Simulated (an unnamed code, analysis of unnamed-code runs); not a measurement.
**Does Ba_K go to the (111) surface of K2Te?**

Question: does neutral Ba_K prefer the (111) surface of K2Te or the inside, and by how much? The same defect is put at one site in each of several layers from the top towards the middle of one slab. Model: a cell of 36 host atoms with 1 K taken out and 1 Ba put in.

Main program and level: unnamed code; plane-wave PAW DFT, PBE; a slab with vacuum, neutral defects.

## Step 1: The structure

The cell holds 36 atoms: 23 K, 1 Ba and 12 Te. Its edges and angles: a = 11.572 Å, b = 11.572 Å, c = 25.000 Å, α = 90.0°, β = 90.0°, γ = 60.0°. It derives from K2Te (space group Fm-3m), repeated 2×2×1. Vacuum lies along c. Nearest the centre at fractional (0.333, 0.332, 0.736): Ba3 at 0.00 Å, Te25 at 3.51 Å, Te16 at 3.52 Å, Te34 at 3.52 Å, K5 at 4.07 Å, K23 at 4.08 Å, K14 at 4.08 Å, K20 at 5.75 Å.

Coordinates:

```xyz
36
Lattice="11.5716 0.0000 0.0000 5.7858 10.0213 0.0000 0.0000 0.0000 25.0000" Properties=species:S:1:pos:R:3
K     2.8959    1.6761    8.9369
K    -0.0012    0.0003   13.7074
Ba    5.7803    3.3315   18.3914
K     5.7842    3.3441   11.2866
K     2.8889    1.6641   16.0583
K     0.0027    0.0041    6.5963
Te   -0.0045   -0.0072   17.2992
Te    5.7866    3.3458    7.6950
Te    2.8891    1.6705   12.4957
K     5.7875    6.6870    8.9357
K     2.8866    5.0067   13.7070
K     8.6730    8.3398   18.3956
K     8.6781    8.3531   11.2851
K     5.7796    6.6749   16.0551
K     2.8941    5.0151    6.5979
Te    2.8870    5.0037   17.2974
Te    8.6799    8.3568    7.6951
Te    5.7821    6.6807   12.4972
K     8.6784    1.6736    8.9355
K     5.7808    0.0009   13.7065
K    11.5637    3.3344   18.3967
K    11.5685    3.3409   11.2817
K     8.6748    1.6614   16.0540
K     5.7855    0.0054    6.5962
Te    5.7818   -0.0076   17.2977
Te   11.5725    3.3443    7.6929
Te    8.6749    1.6708   12.4941
K    11.5747    6.6853    8.9344
K     8.6763    5.0107   13.7057
K    14.4608    8.3420   18.3969
K    14.4634    8.3501   11.2856
K    11.5676    6.6776   16.0541
K     8.6790    5.0138    6.6010
Te    8.6744    5.0028   17.2967
Te   14.4657    8.3555    7.6925
Te   11.5685    6.6819   12.4953
```

The cell's shortest repeat is 11.6 Å.

## Step 2: The clean slab

The slab is cut stoichiometric, symmetric and without a dipole, at the in-plane lattice of the database's bulk structure, and all its atoms relax. Miller indices refer to pymatgen's conventional standard cell, whose axes can be ordered otherwise than in the space-group symbol.

slab/input.yaml

```yaml
crystal:
  lattice:
    - [5.785814, 0.0, 0.0]
    - [2.892907, 5.010662, 0.0]
    - [0.0, 0.0, 25.0]
  atoms:
    - { symbol: K, position: [0.3333333, 0.3333333, 0.3582771] }
    - { symbol: K, position: [0.0, 0.0, 0.547241] }
    - { symbol: K, position: [0.6666667, 0.6666667, 0.7362048] }
    - { symbol: K, position: [0.6666667, 0.6666667, 0.452759] }
    - { symbol: K, position: [0.3333333, 0.3333333, 0.6417229] }
    - { symbol: K, position: [0.0, 0.0, 0.2637952] }
    - { symbol: Te, position: [0.0, 0.0, 0.6889639] }
    - { symbol: Te, position: [0.6666667, 0.6666667, 0.3110361] }
    - { symbol: Te, position: [0.3333333, 0.3333333, 0.5] }
basis:
  ecutwfc: 420
  xc_grid: 2
hamiltonian:
  xc: pbe
kpoints:
  mp_grid: { grid: [4, 4, 1] }
scf:
  occupations: { method: fermi_dirac, width: 0.01 }
  max_iter: 100
relax:
  f_tol: 0.01
  max_steps: 100
  random_displacement: { amplitude: 0.03, seed: 6927 }
output:
  forces: true
  eigenvalues: true
```

On the command line:

```bash
$ dft run input.yaml --threads 8 --pin off --max-ram 15073MiB --backend cpu --events-out ev --progress --plain --runs-dir out
```

Numbers of over 12 decimals in the logs are rounded to 6 here.

The program printed:

```text
[... repeated set-up lines and file paths are left out, and long positions are rounded to six places ...]
The last accepted step is kept in <dir> (removed where the run ends without a failure and the disk answers)
Engine: dft, aarch64-unknown-linux-gnu
Pseudopotentials: kind: paw
Pseudopotential: K, paw, valence charge 9, recommended cutoff 420 eV (normal), K.paw
Pseudopotential: Te, paw, valence charge 16, recommended cutoff 420 eV (normal), Te.paw
Functional definition: PBE
  parameter kappa = 0.804
  parameter beta = 0.066725
  exchange = pbe_x(kappa = kappa, mu = beta*pi^2/3)
  correlation = pbe_c(beta = beta)
Crystal: 9 atoms, lattice volume = 724.769 Å³
Basis set: ecut = 420 eV, 14195 PW (Γ), exchange–correlation on 80×80×360 points (8 copies of the dense FFT grid, shifted against one another)
Bands: 62, of which v1, the nominal top of the filled ones, is band 51 counted from 1 (50 counted from 0)
Symmetry: 1 space group operations
k-points: 10 of 16 (time reversal used)
Non-local potential: K, projectors of the file, l = 0: 3, l = 1: 2, l = 2: 2
Non-local potential: Te, projectors of the file, l = 0: 2, l = 1: 2, l = 2: 2, l = 3: 2
PAW form: soft (Blöchl's): semilocal exchange-correlation on the pseudo side does not see the compensation charge
PAW one-centre angular grid: K, 110 points (default); XC on 64 Gauss nodes
PAW one-centre angular grid: Te, 590 points (default); XC on 64 Gauss nodes
Initial density: superposition of atomic densities (neutral atoms: chi_scale 0, normalization atom), corrected by the library's trained network
Initial wavefunctions: pseudopotential atomic-orbital guess
Functional: x = pbe(κ = 0.804, μ = 0.219515), c = pbe(β = 0.066725)
SCF iter   1: F=—  HF=-30175.381186 eV  |F-HF|=—  |Δ(HF+E_count)|=         —  Δρ=5.82e-4  dr2=2.17e-2  ethr=1.77e-3  ⟨swp⟩=12.1  Hψ=3357  notcnv=0
preconditioner: auto → Resta (q_TF=auto, 1.968 Å⁻¹)  ε∞=1.7  [insulator: Δε(μ)=2.065 eV  Ē_g=13.019 eV  σ=0.010 eV  W_gap=1.00  n_scr=92 (ndim 8)  ℏωp=10.7 eV  f_vac=0.485  D(μ)=0.00/eV (n_scr^D=0)  ε∞_Penn≈1.7  vacuum switching on, ρ_ref=1.2e-2 e/Å³]
SCF iter   2: F=—  HF=-30175.380801 eV  |F-HF|=—  |Δ(HF+E_count)|=   3.86e-4  Δρ=3.39e-4  dr2=3.62e-3  ethr=2.13e-5  ⟨swp⟩=4.0  Hψ=1348  notcnv=0  defer=63
SCF iter   3: F=—  HF=-30175.381707 eV  |F-HF|=—  |Δ(HF+E_count)|=   9.06e-4  Δρ=1.34e-4  dr2=4.20e-4  ethr=3.55e-6  ⟨swp⟩=4.0  Hψ=1179  notcnv=0  defer=63
SCF iter   4: F=—  HF=-30175.382998 eV  |F-HF|=—  |Δ(HF+E_count)|=   1.29e-3  Δρ=4.67e-5  dr2=3.41e-5  ethr=4.11e-7  ⟨swp⟩=3.8  Hψ=853  notcnv=0  defer=63
SCF iter   5: F=—  HF=-30175.383023 eV  |F-HF|=—  |Δ(HF+E_count)|=   2.46e-5  Δρ=1.46e-5  dr2=3.02e-6  ethr=3.35e-8  ⟨swp⟩=2.3  Hψ=1117  notcnv=0  defer=63
SCF iter   6: F=-30175.383026 eV  HF=-30175.383025 eV  |F-HF|=1.88e-7  |Δ(HF+E_count)|=   2.75e-6  Δρ=4.42e-6  dr2=2.41e-7  ethr=2.45e-9  ⟨swp⟩=15.9  Hψ=3393  notcnv=0
SCF 1 converged in 6 iterations: F = -30175.383026 eV  dr2 = 2.41e-7
[...]
relax step   1: F+E_penalty+E_count = -30175.38302556 eV  Δ(F+E_penalty+E_count) = +0.000e0 eV  max|allowed force component| = 1.862e-1 eV/Å  Δτ_max = 0.0000 Å  (6 SCF iters, dr2 threshold 2.50e-6 eV, accepted)
[...]
relax step   2: F+E_penalty+E_count = -30175.39944134 eV  Δ(F+E_penalty+E_count) = -1.642e-2 eV  max|allowed force component| = 3.902e-2 eV/Å  Δτ_max = 0.0695 Å  (7 SCF iters, dr2 threshold 2.17e-6 eV, accepted)
[...]
relax step   3: F+E_penalty+E_count = -30175.40237125 eV  Δ(F+E_penalty+E_count) = -2.930e-3 eV  max|allowed force component| = 4.506e-3 eV/Å  Δτ_max = 0.0226 Å  (6 SCF iters, accepted)
SCF converged after 6 iterations
Free energy (F): -30175.402371 eV
Harris-Foulkes:  -30175.402371 eV  (|F-HF|=1.10e-8)
Internal energy: -30175.402371 eV  (E = F + TS)
E sigma→0 (E₀):  -30175.402371 eV
Fermi energy:    0.997474 eV
--- Per-component energies (eV) ---
  E_band       = -1923.187756
  E_kinetic    = 2064.935398
  E_local      = -36149.004920  (includes V_loc(G=0)·N_el)
  E_nonlocal   = -853.111427
  E_hartree    = 17816.519867
  E_xc         = -1183.999046
  E_vxc        = -1301.927152  (∫ρ·V_xc dr)
  E_paw        = -18680.249531  (= ΣΔE_a)
  E_vpaw       = -1317.120676  (= ΣTr[D̂ρ^β])
  E_aug_tail   = -0.000556  (compensation charges beyond the density's cutoff)
  E_ewald      = 6809.507845
  E_smearing   = -0.000000  (= −TS)
  E_closure    = -0.000000  (closes the sum)
  Σ components = -30175.402371   (vs F -30175.402371, Δ=0.00e0)
--- Forces (eV/Å), atoms counted from 1 ---
  atom   1  K      0.00043207    -0.00133375    -0.00125329
  atom   2  K      0.00016896    -0.00123527     0.00364350
  atom   3  K     -0.00076770     0.00142959    -0.00246782
  atom   4  K     -0.00113486     0.00082746    -0.00449926
  atom   5  K      0.00142428     0.00043229     0.00266493
  atom   6  K     -0.00120059     0.00137687     0.00156671
  atom   7  Te    -0.00070838    -0.00070477     0.00335501
  atom   8  Te     0.00100326    -0.00001825    -0.00294861
  atom   9  Te     0.00076907    -0.00075759    -0.00000481
  max |Σ_I F_I| component: 5.64e-5 eV/Å
--- Band table (eV; the first three rows and the last of 10) ---
  k-point 0: bands = ["-34.3072", "-34.3062", "-34.3062", "-34.3024", [... 54 left out ...] "4.8612", "4.8617", "4.8821", "4.8823"]
  k-point 1: bands = ["-34.3072", "-34.3062", "-34.3062", "-34.3024", [... 54 left out ...] "4.6043", "4.6546", "4.9110", "5.1268"]
  [... further k-points left out ...]
--- Relaxed structure (3 steps of the walk, 3 accepted, 0 SCFs on fresh bases) ---
  F+E_penalty+E_count = -30175.40237125 eV   max|allowed force component| = 4.506e-3 eV/Å
  atoms:
    - { symbol: K, position: [0.332800, 0.333438, 0.357556] }
    - { symbol: K, position: [-0.000575, 0.000226, 0.548129] }
    - { symbol: K, position: [0.666816, 0.665969, 0.735761] }
    - { symbol: K, position: [0.666330, 0.666700, 0.451555] }
    - { symbol: K, position: [0.333060, 0.332898, 0.642071] }
    - { symbol: K, position: [-0.000150, -0.000301, 0.263941] }
    - { symbol: Te, position: [-3.8016024260293844e-5, -0.000466, 0.691753] }
    - { symbol: Te, position: [0.666248, 0.666558, 0.307910] }
    - { symbol: Te, position: [0.332768, 0.333522, 0.499825] }
```

Wall time 22 s (8 threads of Arm Neoverse V1, shared host); peak memory 1.8 GiB; 2.5 min of CPU time.

Relaxation path:

| step | energy less that of the first step (eV) | largest force component (eV/Å) |
| --- | --- | --- |
| 1 | 0.0000 | 0.1862 |
| 2 | -0.0164 | 0.0390 |
| 3 | -0.0193 | 0.0045 |

The atoms that moved most (Å, from the sites as typed, ahead of the random displacement, the mean shift of all atoms taken out):

| atom | dx | dy | dz | length |
| --- | --- | --- | --- | --- |
| Te8 | -0.001 | 0.000 | -0.074 | 0.074 |
| Te7 | 0.001 | -0.002 | 0.074 | 0.074 |
| K2 | 0.000 | 0.002 | 0.026 | 0.026 |
| K4 | 0.000 | 0.001 | -0.026 | 0.026 |
| K1 | -0.001 | 0.001 | -0.014 | 0.014 |
| K5 | -0.001 | -0.001 | 0.013 | 0.013 |
| K6 | 0.000 | -0.001 | 0.008 | 0.008 |
| K3 | 0.001 | -0.003 | -0.007 | 0.008 |

With the common shift taken out, atoms move by up to 0.07 Å from the bulk-cut sites, and by up to 0.07 Å along the normal.

On a dense mesh the slab's energy differs by under 1 meV an atom, so the sampling is kept; the layers are compared at one sampling, where most of this error should cancel, which was not tested.

## Step 3: Does the supercell reconstruct?

The clean supercell is relaxed from displaced atoms, since a reconstruction that only the larger cell allows would otherwise be counted to the defect.

pristine.relax/input.yaml

```yaml
crystal:
  lattice:
    - [11.571628, 0.0, 0.0]
    - [5.785814, 10.021324, 0.0]
    - [0.0, 0.0, 25.0]
  atoms:
    - { symbol: K, position: [0.16639999, 0.16671892, 0.35755637] }
    - { symbol: K, position: [-0.0002874, 0.00011306, 0.54812901] }
    - { symbol: K, position: [0.33340802, 0.33298438, 0.73576116] }
    - { symbol: K, position: [0.33316487, 0.33334997, 0.45155523] }
[... 26 atom lines left out ...]
    - { symbol: K, position: [0.83316487, 0.83334997, 0.45155523] }
    - { symbol: K, position: [0.66652982, 0.66644903, 0.64207125] }
    - { symbol: K, position: [0.4999251, 0.49984958, 0.26394106] }
    - { symbol: Te, position: [0.49998099, 0.49976678, 0.69175346] }
    - { symbol: Te, position: [0.8331242, 0.8332788, 0.30791032] }
    - { symbol: Te, position: [0.66638385, 0.66676109, 0.49982528] }
basis:
  ecutwfc: 420
  xc_grid: 2
hamiltonian:
  xc: pbe
kpoints:
  mp_grid: { grid: [2, 2, 1] }
scf:
  occupations: { method: fermi_dirac, width: 0.01 }
  max_iter: 80
output:
  forces: true
relax:
  f_tol: 0.015
  max_steps: 80
  random_displacement: { amplitude: 0.05, seed: 6936 }
```

The program printed:

```text
[...]
Crystal: 36 atoms, lattice volume = 2899.076 Å³
Basis set: ecut = 420 eV, 56585 PW (Γ), exchange–correlation on 160×160×360 points (8 copies of the dense FFT grid, shifted against one another)
Bands: 245, of which v1, the nominal top of the filled ones, is band 204 counted from 1 (203 counted from 0)
Symmetry: 1 space group operations
k-points: 4
[...]
SCF iter   1: F=—  HF=-120701.532921 eV  |F-HF|=—  |Δ(HF+E_count)|=         —  Δρ=5.86e-4  dr2=7.95e-2  ethr=1.77e-3  ⟨swp⟩=7.8  Hψ=4452  notcnv=0  defer=62
[...]
SCF iter   6: F=-120701.541659 eV  HF=-120701.541658 eV  |F-HF|=1.21e-6  |Δ(HF+E_count)|=   1.04e-5  Δρ=3.61e-6  dr2=7.38e-7  ethr=1.38e-9  ⟨swp⟩=5.0  Hψ=2840  notcnv=0
SCF 1 converged in 6 iterations: F = -120701.541659 eV  dr2 = 7.38e-7
[...]
- { symbol: Te, position: [0.000455, -0.000279, 0.692480] }
    - { symbol: Te, position: [0.333613, 0.334310, 0.308310] }
    - { symbol: Te, position: [0.166806, 0.167136, 0.500340] }
    - { symbol: K, position: [0.166988, 0.667719, 0.357936] }
    - { symbol: K, position: [0.000136, 0.500039, 0.548788] }
[...]
- { symbol: Te, position: [0.000322, 0.499743, 0.692406] }
    - { symbol: Te, position: [0.333633, 0.834339, 0.308314] }
    - { symbol: Te, position: [0.166840, 0.667091, 0.500399] }
[...]
- { symbol: Te, position: [0.500517, -0.000322, 0.692416] }
    - { symbol: Te, position: [0.833701, 0.334153, 0.308224] }
    - { symbol: Te, position: [0.666788, 0.167165, 0.500273] }
[...]
- { symbol: K, position: [0.833954, 0.832860, 0.736386] }
    - { symbol: K, position: [0.833769, 0.833676, 0.451933] }
    - { symbol: K, position: [0.666964, 0.666779, 0.642675] }
    - { symbol: K, position: [0.500356, 0.500750, 0.264551] }
    - { symbol: Te, position: [0.500505, 0.499651, 0.692376] }
    - { symbol: Te, position: [0.833693, 0.834214, 0.308209] }
    - { symbol: Te, position: [0.666832, 0.667208, 0.500323] }
[key lines of the parts left out:]
SCF converged after 2 iterations
Free energy (F): -120701.609494 eV
Fermi energy:    0.995790 eV
```

Elapsed: 92 s, on 8 threads; peak memory 11 GiB; 12 min of CPU time.

Atoms end at most 0.01 Å from the small cell's positions, so the small cell's structure is at least a local minimum.

(Part 1 of 3 ends here.)

[Logs are printed without paths, hosts, clocks, repeated set-up lines and the standing remarks that a program may print on its own settings, such as how far it seeks lower states.]

[Hosts, paths, dates, database ids (printed as entryN), source tags and the programs' standing remarks are cut or masked in the printed files.]

[Maps of the electrostatic potential energy from the unnamed code leave out the sawtooth potential of an applied field or a dipole correction, so their vacuum need not be flat.]
